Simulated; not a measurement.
**GaN: second-harmonic generation and kin**

How strongly does GaN double the frequency of light? The cell comes from an older database entry, whose edges can differ from later determinations, mostly by under a per cent.

Main program and level: unnamed code; DFT, PBE, plane-wave PAW, default files, scalar-relativistic, independent-particle optical response without local fields.

The database entry behind the starting cell differs from later determinations by our own check (about 0.3 % short, ideal inner coordinate), so it need not match the best structure at ambient conditions.

## (1) Starting point

The structure is hexagonal, space group P6_3mc (No. 186). The conventional cell has a = 3.180 Å, b = 3.180 Å, c = 5.166 Å, α = 90.00°, β = 90.00°, γ = 120.00°. Nearest to Ga lie 4 N at 1.94 to 1.95 Å. Nearest to N lie 4 Ga at 1.94 to 1.95 Å. Farther neighbours and most contacts between anions are not listed.

## (2) Ground state and bands

The self-consistent density comes first; it also tells whether there is a gap, which decides the occupations and the need for a Drude term.

This step: DFT, PBE, plane-wave PAW, default files, scalar-relativistic, ground state.

Contents of input.yaml:

```yaml
crystal:
  lattice:
    - [3.18, 0.0, 0.0]
    - [-1.59, 2.753960784, 0.0]
    - [0.0, 0.0, 5.166]
  atoms:
    - { symbol: Ga, position: [0.6666666667, 0.3333333333, 0.5] }
    - { symbol: Ga, position: [0.3333333333, 0.6666666667, 0.0] }
    - { symbol: "N", position: [0.6666666667, 0.3333333333, 0.875] }
    - { symbol: "N", position: [0.3333333333, 0.6666666667, 0.375] }
kpoints:
  mp_grid: { grid: [8, 8, 5] }
  band_path:
    path:
      - [[0.0, 0.0, 0.0], [0.5, 0.0, 0.0], [0.33333333, 0.33333333, 0.0], [0.0, 0.0, 0.0], [0.0, 0.0, 0.5], [0.5, 0.0, 0.5], [0.33333333, 0.33333333, 0.5], [0.0, 0.0, 0.5]]
      - [[0.5, 0.0, 0.5], [0.5, 0.0, 0.0]]
      - [[0.33333333, 0.33333333, 0.0], [0.33333333, 0.33333333, 0.5]]
    npoints: 7
scf:
  occupations: { method: fermi_dirac, width: 0.05 }
  n_extra_bands: 8
hamiltonian:
  xc: pbe
  pseudopotentials: { kind: paw }
output:
  forces: true
  stress: true
  populations: true
  write_bands: true
  write_density: true
  write_potential: true
  elf: true
  volumetric_format: npy
```

On the command line:

```bash
dft run input.yaml --threads 4 --pin off --max-ram 8192MiB --backend cpu --events-out ev --progress --plain --runs-dir out
```

Numbers of over 12 decimals in the logs are rounded to 6 here.

Log:

```text
[...]
Crystal: 4 atoms, lattice volume = 45.242 Å³
Basis set: ecut = 420 eV, 881 PW (Γ), exchange–correlation on 48×48×72 points (8 copies of the dense FFT grid, shifted against one another)
Bands: 26, of which v1, the nominal top of the filled ones, is band 18 counted from 1 (17 counted from 0)
[...]
Space group: P63mc (ITA 186), of the structure as read, at distance tolerance 3.6e-5 Å
k-points: 30 of 320 (time reversal used)
[...]
preconditioner: auto → Resta (q_TF=auto, 2.626 Å⁻¹)  ε∞=4.1  [insulator: Δε(μ)=1.958 eV  Ē_g=18.869 eV  σ=0.050 eV  W_gap=1.00  n_scr=22 (ndim 8)  ℏωp=33.1 eV  f_vac=0.008  D(μ)=0.00/eV (n_scr^D=0)  ε∞_Penn≈4.1]
[...]
SCF 1 converged in 6 iterations: F = -8335.796004 eV  dr2 = 1.32e-8
[...]
SCF converged after 6 iterations
Free energy (F): -8335.796004 eV
[...]
Fermi energy:    10.864224 eV
[...]
```

Elapsed: 1.6 s, on 4 threads of Arm Neoverse V2, shared host; peak memory 0.36 GiB; 5.7 s of CPU time.

Read-outs, printed or worked out from the files:

```
free energy                  : -8335.7960 eV
Fermi energy                 : 10.86 eV
gap by band count            : 1.964 eV
electrons                    : 36
symmetry operations          : 12
pressure                     : 7.291 GPa
gap on the k-mesh            : 1.964 eV
volume                       : 45.24 Å³
gap on the path              : 1.964 eV
least direct gap on the path : 1.964 eV
```

There is a gap, 1.96 eV on the path. The cell is left with a pressure of 7.3 GPa and forces up to 0.14 eV/Å, as it stands unrelaxed at this level.

## (3) Spectrum

With the density converged, the vertical transitions are summed over the zone.

This step: DFT, PBE, plane-wave PAW, default files, scalar-relativistic, independent-particle optical response without local fields.

input.yaml, the sections that differ from step 2:

```yaml
kpoints:
  mp_grid: { grid: [8, 8, 5] }
scf:
  occupations: { method: fixed }
output:
  optics:
    e_range: [0, 20]
    de: 0.05
    sigma: 0.1
    nscf_kmesh: { grid: [12, 12, 6] }
    bands: { spectra_wanted_up_to: 20 }
# crystal, hamiltonian: as in step 2
```

Log:

```text
[...]
Crystal: 4 atoms, lattice volume = 45.242 Å³
Basis set: ecut = 420 eV, 881 PW (Γ)
Bands: 22, of which v1, the nominal top of the filled ones, is band 18 counted from 1 (17 counted from 0)
Symmetry: 12 space group operations
[...]
k-points: 30 of 320 (time reversal used)
[...]
SCF iter   1: F=—  HF=-8335.795231 eV  |F-HF|=—  |Δ(HF+E_count)|=         —  Δρ=8.38e-4  dr2=1.74e-4  ethr=1.77e-3  ⟨swp⟩=4.3  Hψ=2335  notcnv=0  defer=23
[...]
SCF iter   9: F=-8335.795994 eV  HF=-8335.795994 eV  |F-HF|=3.64e-12  |Δ(HF+E_count)|=  2.18e-11  Δρ=7.17e-8  dr2=2.37e-12  ethr=1.00e-12  ⟨swp⟩=3.9  Hψ=1985  notcnv=0
SCF 1 converged in 9 iterations: F = -8335.795994 eV  dr2 = 2.37e-12
[...]
NSCF: frozen V_eff on 76 k-points
output.optics: what the bands over the 44 summed would add to eps1, eps2 and the energy-loss function is held between a lower and an upper bound (7 Lanczos steps). eps1, eps2 and their loss function (loss_summed_bands) are given on every row as the summed bands alone make them. Along an axis, on a row where the two bounds hold the loss function to about 1 % of the greater of itself and 0.5 % of |1/eps|, its cell (loss_completed) is given, with the completed eps1 and eps2 that it is formed of (a cell that is left empty reads nan in the table and null in the record). The two bounds hold it so along every axis on all 401 rows up to 20.000 eV. [rest of the remark cut]
SCF converged after 9 iterations
Free energy (F): -8335.795994 eV
[...]
Internal energy: -8335.795994 eV  (E = F + TS)
E sigma→0 (E₀):  -8335.795994 eV
Fermi energy:    9.852163 eV
[...]
--- Band table (eV; the first three rows and the last of 30) ---
  k-point 0: bands = [... 14 lower, 8.7904, 9.7926, 9.8522, 9.8522, 11.8165, 14.1549, 19.1052, 19.7819]
  k-point 1: bands = [... 14 lower, 8.8872, 8.8872, 9.7463, 9.7463, 12.6957, 14.2294, 18.8385, 19.8261]
  k-point 2: bands = [... 14 lower, 9.1447, 9.1447, 9.4731, 9.4731, 13.8073, 14.2844, 18.4038, 18.6577]
  k-point 29: bands = [... 14 lower, 5.5672, 6.3011, 8.0273, 8.3336, 15.7545, 16.3667, 17.2836, 17.7843]
```

Elapsed: 35 s, on 4 threads; peak memory 0.97 GiB; 2.3 min of CPU time.

Read-outs, printed or worked out from the files:

| Item | Value |
| --- | --- |
| electronic dielectric constant ε∞, mean over x, y and z (by symmetry where fewer were run) | 5.919 |
| absorption onset, first axis (α over 10⁴ cm⁻¹, or the direct gap if that lies higher) | 1.985 eV |
| main peak of Im epsilon, first axis | 7.874 eV |
| photocurrent from vertical transitions in a film 500 nm thick on a perfect mirror (two passes), AM1.5G, no front reflection, all carriers collected | 14.52 mA/cm² |
| least direct gap on the mesh | 1.964 eV |
| bands summed | 44 |
| spectra valid up to | 32.26 eV |
| program's estimate of the k-sum error in Im epsilon | 0.04 % |
| electrons in the f-sum | 16.00 |

The Im ε has structure finer than the step of the table below, so its rows give means over 1 eV, whole bins alone (the curve runs from 0 to 20 eV). Peaks (eV: height): E ∥ x or y 6.6: 8.33, 7.8: 9.03, 9.1: 7.44, 11.0: 7.56; E ∥ z 5.8: 9.70, 7.8: 8.80, 9.8: 6.80, 10.8: 11.1, 11.5: 9.20.

Im ε against photon energy; means over each step:

```
photon energy (eV)  E ∥ x or y  E ∥ z
                 1           0      0
                 2       0.425  0.388
                 3        1.27   1.38
                 4        1.53   1.74
                 5        2.46   2.42
                 6        6.14   7.96
                 7        6.85   7.15
                 8        7.67   6.69
                 9        6.16   4.11
                10        5.10   4.92
                11        6.53   8.55
                12        5.14   5.01
                13        2.38   1.99
                14        1.81   1.66
                15        1.23   1.52
                16       0.854  0.935
                17       0.821  0.653
                18       0.702  0.638
                19       0.631  0.591
```

## (4) Second-order susceptibility

Perturbation theory gives the static χ(2) as a third derivative of the energy, with local fields and without empty bands; it vanishes with a centre of inversion.

This step: DFT, PBE, plane-wave PAW, default files, scalar-relativistic, static second-order response by perturbation theory.

Edit input.yaml of step 3 so:

```diff
@@ -17,8 +17,3 @@
   pseudopotentials: { kind: paw }
-output:
-  optics:
-    e_range: [0, 20]
-    de: 0.05
-    sigma: 0.1
-    nscf_kmesh: { grid: [12, 12, 6] }
-    bands: { spectra_wanted_up_to: 20 }
+dielectric:
+  raman: true
```

Log:

```text
[...]
Crystal: 4 atoms, lattice volume = 45.242 Å³
Basis set: ecut = 420 eV, 881 PW (Γ), exchange–correlation on 48×48×72 points (8 copies of the dense FFT grid, shifted against one another)
Bands: 22, of which v1, the nominal top of the filled ones, is band 18 counted from 1 (17 counted from 0)
[...]
k-points: 93 of 320 (irreducible under 2 space group operations, time reversal used)
[...]
SCF 1 converged in 8 iterations: F = -8335.796004 eV  dr2 = 1.89e-11
[...]
DFPT response loops at Γ: preconditioner auto → Resta (q_TF=auto, 2.626 Å⁻¹)  ε∞=5.5 (no band partly filled); β = 1.00, the filter's whole step (`scf.mixing.beta` (0.50) is not read by the response loops at its default; to damp them type it under 1.00, their step now; it binds the ground state too); Broyden in place of MSR1
[...]
Bands: 19, of which v1, the nominal top of the filled ones, is band 18 counted from 1 (17 counted from 0)
k-points: 168
[...]
SCF 1 converged in 7 iterations: F = -8335.794882 eV  dr2 = 9.29e-12
[...]
SCF converged after 8 iterations
Free energy (F): -8335.796004 eV
[...]
Fermi energy:    9.852162 eV
[...]
ε∞ (high-frequency dielectric tensor):
[...]
solved inside a basis spanned on kpoints, on 12×12×8 k-points transformed towards the longest dipole: ε∞ is read to err by 1.7e-2, Z* by 1.5e-2 e (field_mesh: kpoints solves on kpoints); Z* is corrected for what the basis lacks
[...]
```

Elapsed: 4.7 min, on 4 threads; peak memory 2.2 GiB; 19 min of CPU time.

Read-outs, printed or worked out from the files:

| Item | Value |
| --- | --- |
| largest chi(2) component at low energy | 6.538 pm/V |

Static second-order susceptibility; symmetry ties some of these components together. Chi2, by row:

```
component  χ(2) (pm/V)  d (pm/V)
      xxz        -3.94     -1.97
      yyz        -3.94     -1.97
      zzz         6.54      3.27
```

## (5) What came out

- gap on the path: 1.96 eV
- least direct gap on the path: 1.96 eV
- electronic dielectric constant ε∞, mean over x, y and z (by symmetry where fewer were run) (independent particles): 5.92
- absorption onset, first axis (α over 10⁴ cm⁻¹, or the direct gap if that lies higher): 1.98 eV
- main peak of Im epsilon, first axis: 7.87 eV
- photocurrent from vertical transitions in a film 500 nm thick on a perfect mirror (two passes), AM1.5G, no front reflection, all carriers collected: 14.5 mA/cm²
- largest chi(2) component at low energy (second-order susceptibility): 6.54 pm/V

In words: The largest component at low energy is 6.54 pm/V. In the base spectrum excitons and phonon-assisted transitions are missing, and so are local fields; PBE gaps are as a rule too small, which pulls the onset down and ε∞ up. In the base run ε includes the program's bounded estimate of what the bands above those summed add.

[Logs are printed without paths, hosts, clocks, repeated set-up lines and the standing remarks that a program may print on its own settings, such as how far it seeks lower states.]

[Hosts, paths, dates, database ids (printed as entryN), source tags and the programs' standing remarks are cut or masked in the printed files.]
